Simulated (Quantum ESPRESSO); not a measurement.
**K K ELNES/XANES of K2Se (Fm-3m) from DFT**

Aim: the near-edge shape at the K K edge of K2Se (Fm-3m), and what the core hole does to it.

Program: Quantum ESPRESSO 7.5. Level of theory: X-ray absorption near-edge structure, plane-wave PAW PBEsol, one-electron final states by a Lanczos continued fraction. Results are calculated unless marked as measured.

### 1. Starting point

Symmetry: Fm-3m, No. 225, cubic system. Conventional cell: a = 7.676 Å, b = 7.676 Å, c = 7.676 Å, α = 90.00°, β = 90.00°, γ = 90.00°. Se has 8 K at 3.32 Å nearest. Nearest to K lie 4 Se at 3.32 Å. Farther neighbours and most contacts between anions are not listed.

### 2. The field without a hole

The ground state comes first: it tells whether the system has a gap, which decides how the excited electron is treated.

Input file scf.in:

```
&control
   calculation='scf', prefix='x', pseudo_dir='../pp', outdir='tmp', tprnfor=.true.
/
&system
   ibrav=0, nat=3, ntyp=3, nbnd=16
   ecutwfc=45, ecutrho=310
   occupations='smearing', smearing='mv', degauss=0.015
/
&electrons
   conv_thr=3.0e-08, electron_maxstep=120
   mixing_beta=0.5
/
ATOMIC_SPECIES
Se 1.0 Se.pbesol-n-kjpaw.UPF
K3 1.0 K.pbesol-spn-kjpaw.UPF
K 1.0 K.pbesol-spn-kjpaw.UPF
CELL_PARAMETERS angstrom
  0.00000000 3.83800000 3.83800000
  3.83800000 0.00000000 3.83800000
  3.83800000 3.83800000 0.00000000
ATOMIC_POSITIONS crystal
Se   0.00000000 0.00000000 0.00000000
K3   0.75000000 0.75000000 0.75000000
K    0.25000000 0.25000000 0.25000000
K_POINTS automatic
6 6 6 0 0 0
```

Input file Se.pbesol-n-kjpaw.ld1.in:

```
&input
   title='Se', zed=34., rel=1, iswitch=3, dft='PBESOL',
   config='[Ar] 4s2 4p4 3d10 4d-1'
/
&inputp
   file_pseudopw='Se.pbesol-n-kjpaw.UPF', author='',
   lpaw=.true.,
   pseudotype=3,
   lloc=2,
   which_augfun='PSQ',
   rmatch_augfun_nc=.true.,
   nlcc=.true.,
   new_core_ps=.true.,
   rcore=1.8,
   tm=.true.,
   lgipaw_reconstruction=.true., use_paw_as_gipaw=.true.
/
5
4S  1  0  2.00  0.00  1.50  1.90  0.0
4S  1  0  0.00  0.30  1.50  1.90  0.0
4P  2  1  4.00  0.00  1.50  1.90  0.0
4P  2  1  0.00  0.30  1.50  1.90  0.0
4D  3  2 -2.00  0.50  1.90  1.90  0.0
```

Input file K.pbesol-spn-kjpaw.ld1.in:

```
&input
   title='K', zed=19., rel=1, iswitch=3, dft='PBESOL',
   config='[Ar] 4s1 4p0 3d-1'
/
&inputp
   file_pseudopw='K.pbesol-spn-kjpaw.UPF', author='',
   lpaw=.true.,
   pseudotype=3,
   lloc=-1,
   rcloc=1.5,
   which_augfun='PSQ',
   rmatch_augfun_nc=.true.,
   nlcc=.true.,
   new_core_ps=.true.,
   rcore=1.0,
   tm=.true.,
   lgipaw_reconstruction=.true., use_paw_as_gipaw=.true.
/
6
3S  1  0  2.00  0.00  1.20  1.30  0.0
4S  2  0  1.00  0.00  1.20  1.30  0.0
3P  2  1  6.00  0.00  1.40  1.60  0.0
4P  3  1  0.00  0.00  1.40  1.60  0.0
3D  3  2  0.00  0.05  1.20  1.70  0.0
3D  3  2  0.00  1.00  1.20  1.70  0.0
```

Run with:

```sh
> OMP_NUM_THREADS=1 mpirun --oversubscribe --bind-to none -np 4 pw.x -nk 4 -in scf.in > scf.out
```

Log:

```text
     [... banner and references ...]
using ibrav=0 with symmetry is DISCOURAGED, use correct ibrav instead

     G-vector sticks info
     --------------------

     Using Slab Decomposition

     bravais-lattice index     =            0
     lattice parameter (alat)  =      10.2570  a.u.
     unit-cell volume          =     763.0298 (a.u.)^3
     number of atoms/cell      =            3
     number of atomic types    =            3
     number of electrons       =        24.00
     number of Kohn-Sham states=           16
     kinetic-energy cutoff     =      45.0000  Ry
     charge density cutoff     =     310.0000  Ry
     scf convergence threshold =      3.0E-08
     mixing beta               =       0.5000
     number of iterations used =            8  plain     mixing
     Exchange-correlation= SLA  PW   PSX  PSC
                           (   1   4  10   8   0   0   0)

     celldm(1)=  10.256964  celldm(2)=   0.000000  celldm(3)=   0.000000
     celldm(4)=   0.000000  celldm(5)=   0.000000  celldm(6)=   0.000000

     crystal axes: (cart. coord. in units of alat)
               a(1) = (   0.000000   0.707107   0.707107 )
               a(2) = (   0.707107   0.000000   0.707107 )
               a(3) = (   0.707107   0.707107   0.000000 )

     reciprocal axes: (cart. coord. in units 2 pi/alat)
               b(1) = ( -0.707107  0.707107  0.707107 )
               b(2) = (  0.707107 -0.707107  0.707107 )
               b(3) = (  0.707107  0.707107 -0.707107 )

     PseudoPot. #1 for Se:     Pseudo is Projector augmented-wave + core cor, Zval =  6.0

     ../pp/K.pbesol-spn-kjpaw.UPF
     Pseudo is Projector augmented-wave + core cor, Zval =  9.0
     Shape of augmentation charge: PSQ
     Using radial grid of 1165 points,  6 beta functions with:
                l(1) =   0
                l(2) =   0
                l(3) =   1
                l(4) =   1
                l(5) =   2
[...]
Q(r) pseudized with 0 coefficients

     ../pp/K.pbesol-spn-kjpaw.UPF
     Pseudo is Projector augmented-wave + core cor, Zval =  9.0
     Shape of augmentation charge: PSQ
     Using radial grid of 1165 points,  6 beta functions with:
[...]
l(4) =   1
                l(5) =   2
                l(6) =   2
     Q(r) pseudized with 0 coefficients

     atomic species   valence    mass     pseudopotential
     Se                6.00     1.00000     Se( 1.00)
     K3                9.00     1.00000     K ( 1.00)
     K                 9.00     1.00000     K ( 1.00)

     24 Sym. Ops. (no inversion) found

   Cartesian axes

     site n.     atom                  positions (alat units)
         1        Se     tau(   1) = (   0.0000000   0.0000000   0.0000000  )
         2        K3     tau(   2) = (   1.0606602   1.0606602   1.0606602  )
         3        K      tau(   3) = (   0.3535534   0.3535534   0.3535534  )

     number of k points=    16  Marzari-Vanderbilt smearing, width (Ry)=  0.0150
                       cart. coord. in units 2pi/alat
        k(    1) = (   0.0000000   0.0000000   0.0000000), wk =   0.0092593
        k(    2) = (   0.1178511   0.1178511  -0.1178511), wk =   0.0740741
        k(    3) = (   0.2357023   0.2357023  -0.2357023), wk =   0.0740741
        k(    4) = (  -0.3535534  -0.3535534   0.3535534), wk =   0.0370370
        k(    5) = (   0.2357023   0.0000000  -0.0000000), wk =   0.0555556
[...]
k(   14) = (  -0.2357023  -0.4714045   0.7071068), wk =   0.2222222
        k(   15) = (  -0.1178511  -0.3535534   0.5892557), wk =   0.2222222
        k(   16) = (  -0.7071068   0.2357023   0.0000000), wk =   0.1111111

     Dense  grid:    70481 G-vectors     FFT dimensions: (  60,  60,  60)

     Smooth grid:    30923 G-vectors     FFT dimensions: (  45,  45,  45)

     Initial potential from superposition of free atoms

[...]
iteration #  3     ecut=    45.00 Ry     beta= 0.50
     Davidson diagonalization with overlap
     ethr =  8.79E-05,  avg # of iterations =  5.8

     total energy              =    -408.95567793 Ry
     estimated scf accuracy    <       0.00279509 Ry

     iteration #  4     ecut=    45.00 Ry     beta= 0.50
     Davidson diagonalization with overlap
     ethr =  1.16E-05,  avg # of iterations =  4.4

     total energy              =    -408.95596086 Ry
     estimated scf accuracy    <       0.00029827 Ry

     iteration #  5     ecut=    45.00 Ry     beta= 0.50
     Davidson diagonalization with overlap
     ethr =  1.24E-06,  avg # of iterations =  4.8

     total energy              =    -408.95605235 Ry
     estimated scf accuracy    <       0.00001186 Ry

     iteration #  6     ecut=    45.00 Ry     beta= 0.50
     Davidson diagonalization with overlap
     ethr =  4.94E-08,  avg # of iterations =  3.2

     total energy              =    -408.95605549 Ry
     estimated scf accuracy    <       0.00000198 Ry

     iteration #  7     ecut=    45.00 Ry     beta= 0.50
     Davidson diagonalization with overlap
     ethr =  8.25E-09,  avg # of iterations =  2.1

     total energy              =    -408.95605586 Ry
     estimated scf accuracy    <       0.00000003 Ry

     iteration #  8     ecut=    45.00 Ry     beta= 0.50
     Davidson diagonalization with overlap
     ethr =  1.36E-10,  avg # of iterations =  4.1

     End of self-consistent calculation

          k = 0.0000 0.0000 0.0000 (  3839 PWs)   bands (ev):

   -26.8966 -26.8404 -10.5411 -10.5411 -10.5411 -10.3585 -10.3585 -10.3585
    -7.7777   2.1178   2.1178   2.1178   4.3122   7.5370   7.5371   9.5639

          k = 0.1179 0.1179-0.1179 (  3861 PWs)   bands (ev):

   -26.8927 -26.8441 -10.5368 -10.5304 -10.5304 -10.3932 -10.3721 -10.3721
    -7.7328   1.9005   2.1436   2.1436   4.8790   7.5514   7.5514   8.9348

          k = 0.2357 0.2357-0.2357 (  3873 PWs)   bands (ev):

   -26.8821 -26.8541 -10.5356 -10.5000 -10.5000 -10.4512 -10.4082 -10.4082
[...]
k =-0.3536-0.3536 0.3536 (  3852 PWs)   bands (ev):

[...]
k = 0.2357 0.0000-0.0000 (  3871 PWs)   bands (ev):

[...]
k = 0.3536 0.1179-0.1179 (  3889 PWs)   bands (ev):

[...]
k =-0.2357-0.4714 0.4714 (  3896 PWs)   bands (ev):

[...]
k =-0.1179-0.3536 0.3536 (  3875 PWs)   bands (ev):

[...]
k = 0.0000-0.2357 0.2357 (  3873 PWs)   bands (ev):

[...]
k = 0.4714 0.0000-0.0000 (  3924 PWs)   bands (ev):

[...]
k =-0.1179-0.5893 0.5893 (  3904 PWs)   bands (ev):

[...]
k =-0.0000-0.4714 0.4714 (  3893 PWs)   bands (ev):

[...]
k =-0.7071 0.0000 0.0000 (  3892 PWs)   bands (ev):

[...]
k =-0.2357-0.4714 0.7071 (  3895 PWs)   bands (ev):

[...]
k =-0.1179-0.3536 0.5893 (  3892 PWs)   bands (ev):

[...]
-7.5759   1.7730   1.9328   2.2352   5.9707   7.5124   7.8581   8.2879

          k =-0.7071 0.2357 0.0000 (  3900 PWs)   bands (ev):

   -26.8724 -26.8630 -10.6971 -10.6018 -10.5251 -10.3963 -10.3244 -10.3123
    -7.5656   1.6610   2.0457   2.2379   5.7183   7.4313   8.1266   8.7118

     the Fermi energy is     3.3696 ev

!    total energy              =    -408.95605589 Ry
     total all-electron energy =     -7262.428161 Ry
     estimated scf accuracy    <          6.4E-09 Ry
     smearing contrib. (-TS)   =       0.00000000 Ry
     internal energy E=F+TS    =    -408.95605589 Ry

     The total energy is F=E-TS. E is the sum of the following terms:
     one-electron contribution =     -54.21341257 Ry
     hartree contribution      =      34.62558865 Ry
     xc contribution           =     -28.74867500 Ry
     ewald contribution        =     -86.69499957 Ry
     one-center paw contrib.   =    -273.92455741 Ry

     convergence has been achieved in   8 iterations

     Forces acting on atoms (cartesian axes, Ry/au):

     atom    1 type  1   force =    -0.00000000    0.00000000   -0.00000000
     atom    2 type  2   force =    -0.00000000   -0.00000000   -0.00000000
     atom    3 type  3   force =     0.00000000    0.00000000    0.00000000

     Total force =     0.000000     Total SCF correction =     0.000000

     XML data file, charge density, pseudopotentials, collected wavefunctions

=------------------------------------------------------------------------------=
   JOB DONE.
=------------------------------------------------------------------------------=
```

Wall time 12 s (4 MPI ranks of Arm Neoverse V1, shared host); peak memory 0.15 GiB.

Absorbing atoms carry a label of their own (element plus a letter or digit), as the spectrum program needs them as separate species.

The mesh shows a gap of 2.06 eV, so the hole is first treated in a charged cell, without the excited electron.

### 3. Spectrum without a core hole, K atom 2

Without a hole the spectrum is the empty density of states of the right symmetry on the absorber, weighted by matrix elements. It needs only the small cell and serves as the baseline.

The absorber has 4 Se at 3.32 Å (tetrahedral, site symmetry -43m).

Input file xspectra.in:

```
&input_xspectra
   calculation='xanes_dipole', edge='K'
   prefix='x', outdir='tmp', xiabs=2, xe0=3.2832
   xonly_plot=.false., x_save_file='xanes.sav'
   xniter=3000, xcheck_conv=20, xerror=0.005
   xcoordcrys=.false., xepsilon(1)=1, xepsilon(2)=0, xepsilon(3)=0
/
&plot
   xnepoint=413, xemin=-10, xemax=45, terminator=.true., cut_occ_states=.true.
   xgamma=0.4
/
&pseudos
   filecore='../K.wfc'
/
&cut_occ
   cut_desmooth=0.1, cut_stepl=0.05, cut_stepu=0.05, cut_ierror=1e-5
/
5 5 5 0 0 0
```

Run with:

```sh
> OMP_NUM_THREADS=1 mpirun --oversubscribe --bind-to none -np 4 xspectra.x -nk 4 -in xspectra.in > xspectra.out
```

Log:

```text
     [... banner and references ...]
Reading input_file

     calculation: xanes_dipole

     xepsilon  [cartesian coordinates]:   1.000000   0.000000   0.000000

     xonly_plot: FALSE
        => complete calculation: Lanczos + spectrum plot

     filecore (core-wavefunction file): ../K.wfc

     main plot parameters:
        cut_occ_states: TRUE
        gamma_mode:  constant
        -> using xgamma [eV]:  0.40
        xemin [eV]: -10.00
        xemax [eV]:  45.00
        xnepoint:  413
        xe0 [eV]:   3.283200 (energy zero read in input file)

[...]
Results of STEP 1 successfully written in x_save_file
     x_save_file name:
     ->  xanes.sav
     x_save_file version:  2

     ... End STEP 1 ...

     ... Begin STEP 2 ...

     The spectrum is calculated using the following parameters:
        xe0 [eV]:    3.2832
        the occupied states are elimintate from the spectrum
        xemin [eV]: -10.00
        xemax [eV]:  45.00
        xnepoint:  413
        constant broadening parameter [eV]:    0.400
        Core level energy [eV]:  -3608.
         (from electron binding energy of neutral atoms in X-ray data booklet)

     Cross-section successfully written in xanes.dat

     ... End STEP 2 ...

                                END JOB XSpectra
```

Run time: 40 s. Hardware: 4 MPI ranks; peak memory 0.13 GiB; 2.7 min of CPU time.

The K K spectrum, K atom 2, no core hole (energy from the lowest empty level; intensity scaled to a mean of 1 over the first 20 eV; the points at xe0, where the cut of filled states can leave a spike, are interpolated):

| E (eV) | intensity |
| --- | --- |
| -2.0 | 0.03 |
| -1.0 | 0.05 |
| 0.0 | 0.08 |
| 1.0 | 0.25 |
| 2.0 | 0.45 |
| 3.0 | 0.65 |
| 4.0 | 0.93 |
| 5.0 | 1.63 |
| 6.0 | 1.09 |
| 7.0 | 0.50 |
| 8.0 | 0.57 |
| 9.0 | 0.91 |
| 10.0 | 1.35 |
| 11.0 | 1.93 |
| 12.0 | 1.47 |
| 13.0 | 1.11 |
| 14.0 | 1.21 |
| 15.0 | 1.23 |
| 16.0 | 0.95 |
| 17.0 | 0.79 |
| 18.0 | 1.26 |
| 19.0 | 0.75 |
| 20.0 | 1.15 |
| 21.0 | 1.31 |
| 22.0 | 1.56 |
| 23.0 | 0.98 |
| 24.0 | 1.14 |
| 25.0 | 1.16 |
| 26.0 | 1.32 |
| 27.0 | 1.21 |
| 28.0 | 1.08 |
| 29.0 | 1.29 |
| 30.0 | 1.00 |
| 31.0 | 1.04 |
| 32.0 | 0.89 |

Main maxima below 30 eV (height): 1.7 eV (0.53), 5.0 eV (1.63), 11.4 eV (2.29), 12.5 eV (1.63), 14.3 eV (1.40), 22.2 eV (1.65) and 26.5 eV (1.48). A K edge sees empty p states on the absorber.

### 4. Another broadening

The final state's lifetime shortens with energy, so measured features broaden above the edge; the saved Lanczos coefficients are redrawn with a width that grows.

Input file xspectra_plot.in:

```
&input_xspectra
   calculation='xanes_dipole', edge='K'
   prefix='x', outdir='tmp', xiabs=2, xe0=3.2832
   xonly_plot=.true., x_save_file='xanes.sav'
   xniter=3000, xcheck_conv=20, xerror=0.005
   xcoordcrys=.false., xepsilon(1)=1, xepsilon(2)=0, xepsilon(3)=0
/
&plot
   xnepoint=413, xemin=-10, xemax=45, terminator=.true., cut_occ_states=.true.
   gamma_mode='variable', gamma_energy(1)=4, gamma_energy(2)=25, gamma_value(1)=0.37, gamma_value(2)=2.5
/
&pseudos
   filecore='../K.wfc'
/
&cut_occ
   cut_desmooth=0.1, cut_stepl=0.05, cut_stepu=0.05, cut_ierror=1e-5
/
5 5 5 0 0 0
```

Run with:

```sh
> OMP_NUM_THREADS=1 xspectra.x -in xspectra_plot.in > xspectra_plot.out
```

Log:

```text
     [... banner and references ...]
Reading input_file
     -------------------------------------------------------------------------

     calculation: xanes_dipole

     xonly_plot: TRUE
        => only the spectrum plot

     main plot parameters:
        cut_occ_states: TRUE
        gamma_mode:  variable
        -> first, constant up to point ( 4.00, 0.37) [eV]
        -> then, linear up to point (25.00, 2.50) [eV]
        -> finally, constant up to xemax
        xemin [eV]: -10.00
        xemax [eV]:  45.00
        xnepoint:  413
[...]
xemin [eV]: -10.00
        xemax [eV]:  45.00
        xnepoint:  413
        energy-dependent broadening parameter:
         -> first, constant up to point ( 4.00, 0.37) [eV]
         -> then, linear up to point (25.00, 2.50) [eV]
         -> finally, constant up to xemax
        Core level energy [eV]:  -3608.
         (from electron binding energy of neutral atoms in X-ray data booklet)

     Cross-section successfully written in xanes.dat

     -------------------------------------------------------------------------
                                END JOB XSpectra
     -------------------------------------------------------------------------
[key lines of the parts left out:]
Fermi level [eV]:   2.2541
```

Run time: 1.9 s. Hardware: 1 MPI rank; peak memory 0.05 GiB.

With a Lorentzian half width 0.37 eV up to 4 eV, rising linearly to 2.5 eV at 25 eV (counted from xe0, 1.0 eV below the zero used here), the maxima are 1.7 eV (0.55), 5.0 eV (1.49), 11.3 eV (1.56) and 21.8 eV (1.18).

### 5. Reference energy of the cell

The photon energy needs a difference of total energies, so the cell and mesh of the coming hole run are first run without a hole.

Input file scf.in:

```
&control
   calculation='scf', prefix='x', pseudo_dir='../pp', outdir='tmp', tprnfor=.true.
/
&system
   ibrav=0, nat=3, ntyp=2, nbnd=16
   ecutwfc=45, ecutrho=310
   occupations='fixed'
/
&electrons
   conv_thr=3.0e-08, electron_maxstep=120
   mixing_beta=0.5
/
ATOMIC_SPECIES
Se 1.0 Se.pbesol-n-kjpaw.UPF
K 1.0 K.pbesol-spn-kjpaw.UPF
CELL_PARAMETERS angstrom
  0.00000000 3.83800000 3.83800000
  3.83800000 0.00000000 3.83800000
  3.83800000 3.83800000 0.00000000
ATOMIC_POSITIONS crystal
Se   0.00000000 0.00000000 0.00000000
K    0.75000000 0.75000000 0.75000000
K    0.25000000 0.25000000 0.25000000
K_POINTS automatic
4 4 4 0 0 0
```

Run with:

```sh
> OMP_NUM_THREADS=1 mpirun --oversubscribe --bind-to none -np 4 pw.x -nk 4 -in scf.in > scf.out
```

Log:

```text
     [... banner and references ...]
[banner, memory and clock lines left out]
using ibrav=0 with symmetry is DISCOURAGED, use correct ibrav instead

     G-vector sticks info

     bravais-lattice index     =            0
     lattice parameter (alat)  =      10.2570  a.u.
     unit-cell volume          =     763.0298 (a.u.)^3
     number of atoms/cell      =            3
     number of atomic types    =            2
     number of electrons       =        24.00
[...]
ewald contribution        =     -86.69499957 Ry
     one-center paw contrib.   =    -273.92454242 Ry

     convergence has been achieved in   8 iterations

     Forces acting on atoms (cartesian axes, Ry/au):

     atom    1 type  1   force =    -0.00000000    0.00000000    0.00000000
     atom    2 type  2   force =     0.00000000   -0.00000000   -0.00000000
     atom    3 type  2   force =     0.00000000    0.00000000    0.00000000

     Total force =     0.000000     Total SCF correction =     0.000000

     XML data file, charge density, pseudopotentials, collected wavefunctions
[key lines of the parts left out:]
!    total energy              =    -408.95601318 Ry
```

Elapsed: 8.1 s, on 4 MPI ranks; peak memory 0.14 GiB.

Reference energy: -98810.368 eV with the cores included.

(Continued in part 2 of 3.)

[Banner, clock and machine lines of the logs are left out without a mark of their own.]

[Logs are printed without paths, hosts, clocks, repeated set-up lines and the standing remarks that a program may print on its own settings, such as how far it seeks lower states.]

[Hosts, paths, dates, database ids (printed as entryN), source tags and the programs' standing remarks are cut or masked in the printed files.]

[Lists of maxima count a maximum above −3 eV only where it reaches 4 % of the highest in the window and stands out from its surroundings by 2 % of it (1.5 % where it reaches 55 %); shoulders and weaker maxima are passed over, and of the rest the first, up to two pre-edge ones and the few strongest are named.]
